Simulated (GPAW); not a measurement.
# Near-edge structure at the Pd L₃ edge of LiPd (P-6m2), part 2 of 2

How does the Pd L₃ edge of LiPd (P-6m2) move when the bonds are compressed or stretched?

GPAW 26.7.0; X-ray absorption from dipole matrix elements to empty bands, plane-wave PAW LDA.

So far. Step 8 (Spectrum with XCH, Pd atom 1): Against the first run the r.m.s. difference is 3 %. The highest intensity below 24 eV goes from 11.4 eV (1.43) to 11.6 eV (1.44).

## (10) Spectrum with XCH, Pd atom 1

Changed against the first core-hole run: volume scale from 1 to 1.09.

xas.py reads:

```python
import numpy as np
from ase import Atoms
from ase.parallel import parprint, paropen
from gpaw import GPAW, PW, FermiDirac, Mixer, MixerDif, setup_paths
from gpaw.test import gen
setup_paths.insert(0, '.')
gen('Pd', name='fch2p', xcname='LDA', corehole=(2, 1, 1), write_xml=True)
from gpaw.mpi import world
world.barrier()

atoms = Atoms('Pd8Li8',
    cell=[[0, -4.93278708, -4.25097587],
     [0, 4.93278708, -4.25097587],
     [5.6958919, 0, 4.25097587]],
    scaled_positions=[[0.58333333, 0.91666667, 0],
     [0.08333333, 0.41666667, 0],
     [0.83333333, 0.16666667, 0.5],
     [0.45833333, 0.29166667, 0.25],
     [0.20833333, 0.04166667, 0.75],
     [0.33333333, 0.66666667, 0.5],
     [0.95833333, 0.79166667, 0.25],
     [0.70833333, 0.54166667, 0.75],
     [0, 0, 0],
     [0.5, 0.5, 0],
     [0.25, 0.25, 0.5],
     [0.875, 0.375, 0.25],
     [0.625, 0.125, 0.75],
     [0.75, 0.75, 0.5],
     [0.375, 0.875, 0.25],
     [0.125, 0.625, 0.75]],
    pbc=True)
atoms.calc = calc = GPAW(legacy_gpaw=True, mode=PW(500), xc='LDA', setups={0: 'fch2p'},
    kpts={'size': (3, 3, 3), 'gamma': True}, occupations=FermiDirac(0.1),
    charge=-1, mixer=Mixer(0.1, 5, 50), maxiter=150,
    convergence={'density': 0.0001}, txt='scf.txt')
energy = atoms.get_potential_energy() + calc.get_reference_energy()
ef = calc.get_fermi_level()
out = dict(energy=energy, fermi=ef, forces=atoms.get_forces().tolist())
parprint(f'all-electron energy {energy:.4f} eV, Fermi level {ef:.4f} eV')
ev = np.array([[calc.get_eigenvalues(k, s) for k in range(len(calc.get_ibz_k_points()))] for s in range(calc.get_number_of_spins())])
out['homo'], out['lumo'], out['counts'] = ev[ev < ef].max(), ev[ev > ef].min(), sorted(set((ev < ef).sum((0, 2)).tolist()))
out['filled'] = (ev[:, 0] < ef).sum(1).tolist()

from ase.units import Ha
from gpaw.xas import dipole_matrix_elements
nb = int(calc.get_number_of_electrons() / 2) + 185
top, nb = nb, nb + 8 + nb // 12
nscf = calc.fixed_density(kpts={'size': (3, 3, 3), 'gamma': True}, nbands=nb,
    convergence={'bands': top, 'eigenstates': 1e-5}, maxiter=60, txt='nscf.txt')
cell = atoms.cell.array
ops = [cell.T @ U.T @ np.linalg.inv(cell.T) for U in nscf.wfs.kd.symmetry.op_scc]
E = np.arange(-6, 34, 0.1)
fwhm = np.interp(E, [4, 25], [2.25, 3.5])
Y, X, zero, highest = 0, 0, 1e9, 1e9
for spin in range(nscf.get_number_of_spins()):
    wfs = nscf.wfs
    A = dipole_matrix_elements(wfs.setups[0])
    eps = np.zeros((wfs.kd.nibzkpts, nb))
    d = np.zeros((3, A.shape[1], wfs.kd.nibzkpts, nb), complex)
    for kpt in wfs.kpt_u:
        if kpt.s == spin and 0 in kpt.P_ani:
            eps[kpt.k] = kpt.eps_n * Ha
            d[:, :, kpt.k] = (kpt.weight * wfs.nspins / 2) ** 0.5 * np.inner(A, kpt.P_ani[0])
    world.sum(eps)
    world.sum(d)
    T = np.einsum('amkn,bmkn->abkn', d, d.conj()).real
    T = sum(np.einsum('ai,ijkn,bj->abkn', R, T, R) for R in ops) / len(ops)
    empty = eps > ef
    zero, highest = min(zero, eps[empty].min()), min(highest, eps[:, top - 1].min())
    lines = [(eps, T, empty)] if spin == 0 else lines + [(eps, T, empty)]
for eps, T, empty in lines:
    f = np.einsum('aakn->akn', T).reshape(3, -1)
    x = eps.ravel() - zero
    w = np.interp(x, E, fwhm) / 2.35482
    g = np.exp(-0.5 * ((E[:, None] - x) / w) ** 2) / (w * (2 * np.pi) ** 0.5)
    Y = Y + (f * empty.ravel()) @ g.T
    X = X + (f * ~empty.ravel()) @ g.T
out.update(E=E.round(2).tolist(), xas=Y.tolist(), xes=X.tolist(), zero=zero, valid=highest - zero, nk=len(eps), nb=nb)
for i in range(0, len(E), 10):
    parprint(f'{E[i]:7.2f}', *(f'{v:10.3e}' for v in Y[:, i]))
import json
with paropen('out.json', 'w') as f:
    json.dump(out, f)
```

Command:

```bash
$ OMP_NUM_THREADS=1 mpirun -n 2 gpaw python xas.py
```

Wall time 7.5 min (2 MPI ranks of Arm Neoverse V1, shared host); peak memory 0.68 GiB.

| E (eV) | first run | this run |
| --- | --- | --- |
| -2.0 | 0.03 | 0.03 |
| -1.0 | 0.18 | 0.18 |
| 0.0 | 0.57 | 0.56 |
| 1.0 | 0.88 | 0.86 |
| 2.0 | 0.91 | 0.91 |
| 3.0 | 0.86 | 0.85 |
| 4.0 | 0.71 | 0.69 |
| 5.0 | 0.64 | 0.75 |
| 6.0 | 0.92 | 1.06 |
| 7.0 | 1.18 | 1.20 |
| 8.0 | 1.18 | 1.14 |
| 9.0 | 1.09 | 1.14 |
| 10.0 | 1.19 | 1.34 |
| 11.0 | 1.41 | 1.39 |
| 12.0 | 1.36 | 1.20 |
| 13.0 | 1.15 | 1.04 |
| 14.0 | 1.02 | 1.00 |
| 15.0 | 1.00 | 1.01 |
| 16.0 | 1.01 | 1.01 |
| 17.0 | 0.98 | 0.96 |
| 18.0 | 0.92 | 0.87 |
| 19.0 | 0.82 | 0.81 |
| 20.0 | 0.78 | 0.83 |
| 21.0 | 0.82 | 0.86 |
| 22.0 | 0.85 | 0.90 |
| 23.0 | 0.86 | 1.01 |
| 24.0 | 0.92 | 1.14 |
| 25.0 | 1.03 | 1.22 |
| 26.0 | 1.12 | 1.23 |
| 27.0 | 1.15 | 1.22 |
| 28.0 | 1.13 | 1.23 |
| 29.0 | 1.11 | 1.29 |
| 30.0 | 1.15 | 1.36 |
| 31.0 | 1.23 | 1.34 |
| 32.0 | 1.27 | 1.28 |

The scaled spectrum changes by 10 % r.m.s. The highest intensity below 24 eV goes from 11.4 eV (1.43) to 10.6 eV (1.41).

The photon energy of the zero moves by -0.25 eV.

## (11) The volumes side by side

| volume | nearest distance (Å) | shift of the zero (eV) | maximum 1 (eV above own zero) | maximum 2 (eV above own zero) | maximum 3 (eV above own zero) | maximum 4 (eV above own zero) |
| --- | --- | --- | --- | --- | --- | --- |
| 0.94 | 2.558 | +0.19 | 1.6 | 7.8 | 11.8 | 28.0 |
| 0.97 | 2.585 | +0.09 | 1.6 | 7.6 | 11.6 | 27.6 |
| 1 | 2.611 | +0.00 | 1.6 | 7.4 | 11.4 | 27.0 |
| 1.09 | 2.687 | -0.25 | 1.8 | 7.0 | 10.6 | 25.8 |

The curves, each shifted by its zero's change so that they share one photon-energy axis, counted from the zero at V × 1:

| E (eV) | V × 0.94 | V × 0.97 | V × 1 | V × 1.09 |
| --- | --- | --- | --- | --- |
| -2.0 | 0.01 | 0.02 | 0.03 | 0.05 |
| -1.0 | 0.13 | 0.16 | 0.18 | 0.26 |
| 0.0 | 0.49 | 0.53 | 0.57 | 0.66 |
| 1.0 | 0.85 | 0.87 | 0.88 | 0.89 |
| 2.0 | 0.92 | 0.91 | 0.91 | 0.90 |
| 3.0 | 0.87 | 0.87 | 0.86 | 0.81 |
| 4.0 | 0.78 | 0.74 | 0.71 | 0.67 |
| 5.0 | 0.60 | 0.61 | 0.64 | 0.82 |
| 6.0 | 0.73 | 0.83 | 0.92 | 1.12 |
| 7.0 | 1.07 | 1.13 | 1.18 | 1.19 |
| 8.0 | 1.20 | 1.19 | 1.18 | 1.12 |
| 9.0 | 1.13 | 1.10 | 1.09 | 1.18 |
| 10.0 | 1.07 | 1.12 | 1.19 | 1.38 |
| 11.0 | 1.27 | 1.35 | 1.41 | 1.35 |
| 12.0 | 1.44 | 1.42 | 1.36 | 1.15 |
| 13.0 | 1.32 | 1.23 | 1.15 | 1.02 |
| 14.0 | 1.10 | 1.05 | 1.02 | 1.00 |
| 15.0 | 1.00 | 1.00 | 1.00 | 1.02 |
| 16.0 | 1.00 | 1.01 | 1.01 | 1.00 |
| 17.0 | 1.00 | 1.00 | 0.98 | 0.94 |
| 18.0 | 0.96 | 0.94 | 0.92 | 0.85 |
| 19.0 | 0.88 | 0.85 | 0.82 | 0.81 |
| 20.0 | 0.79 | 0.78 | 0.78 | 0.84 |
| 21.0 | 0.76 | 0.79 | 0.82 | 0.87 |
| 22.0 | 0.81 | 0.84 | 0.85 | 0.92 |
| 23.0 | 0.85 | 0.85 | 0.86 | 1.04 |
| 24.0 | 0.84 | 0.87 | 0.92 | 1.17 |
| 25.0 | 0.88 | 0.95 | 1.03 | 1.23 |
| 26.0 | 0.97 | 1.05 | 1.12 | 1.23 |
| 27.0 | 1.05 | 1.10 | 1.15 | 1.21 |
| 28.0 | 1.08 | 1.11 | 1.13 | 1.24 |
| 29.0 | 1.07 | 1.09 | 1.11 | 1.31 |
| 30.0 | 1.05 | 1.08 | 1.15 | 1.36 |
| 31.0 | 1.06 | 1.15 | 1.23 | 1.33 |
| 32.0 | 1.14 | 1.22 | 1.27 | 1.26 |

## (12) Results

```yaml
absorber_and_edge: Pd L₃, atom 1 of the ground-state input (counted from 1)
surroundings: 6 Li at 2.61 Å and 6 Pd at 2.77 Å (anticuboctahedral, as in hcp, site symmetry -6m2)
highest_intensity_below_24_ev: 11.4 eV above the zero, height 1.43
```

From V × 0.94 to V × 1.09 the nearest distance grows by 0.129 Å and the zero moves by -0.44 eV. Above their own zero, the maxima move from 1.6 to 1.8 eV, from 7.8 to 7.0 eV, from 11.8 to 10.6 eV and from 28.0 to 25.8 eV. The one highest in energy moves most, in the direction that the rule ΔE·R² ≈ constant for scattering resonances gives. The Pd L₃ edge of atom 1, with 6 Li at 2.61 Å and 6 Pd at 2.77 Å (anticuboctahedral, as in hcp, site symmetry -6m2), has its highest intensity of the first 24 eV at 11.4 eV above the zero, 1.4 times the mean level of the first 20 eV (Gaussian full width 2.25 eV up to 4 eV, rising linearly to 3.5 eV at 25 eV). At the Pd L₃ edge of atom 1 polarisation matters most near 17.2 eV, where the curves differ by 0.4 on this scale. Only the L₃ part is meant: spin–orbit coupling of the core level isn't computed and the L₂ copy isn't added. The script folds with a Gaussian, whereas the core hole's own line is a Lorentzian, so the onset is too steep and the first peak too high. The holes are only 6.3 Å apart, so the shape is probably not converged with cell size; no larger cell was run here. The mesh is coarse (0.38 Å⁻¹ between points), so small maxima may be mesh ripples. The structure is a published determination, not relaxed.

[Logs are printed without paths, hosts, clocks, repeated set-up lines and the standing remarks that a program may print on its own settings, such as how far it seeks lower states.]

[Hosts, paths, dates, database ids (printed as entryN), source tags and the programs' standing remarks are cut or masked in the printed files.]

[Lists of maxima count a maximum above −3 eV only where it reaches 4 % of the highest in the window and stands out from its surroundings by 2 % of it (1.5 % where it reaches 55 %); shoulders and weaker maxima are passed over, and of the rest the first, up to two pre-edge ones and the few strongest are named.]
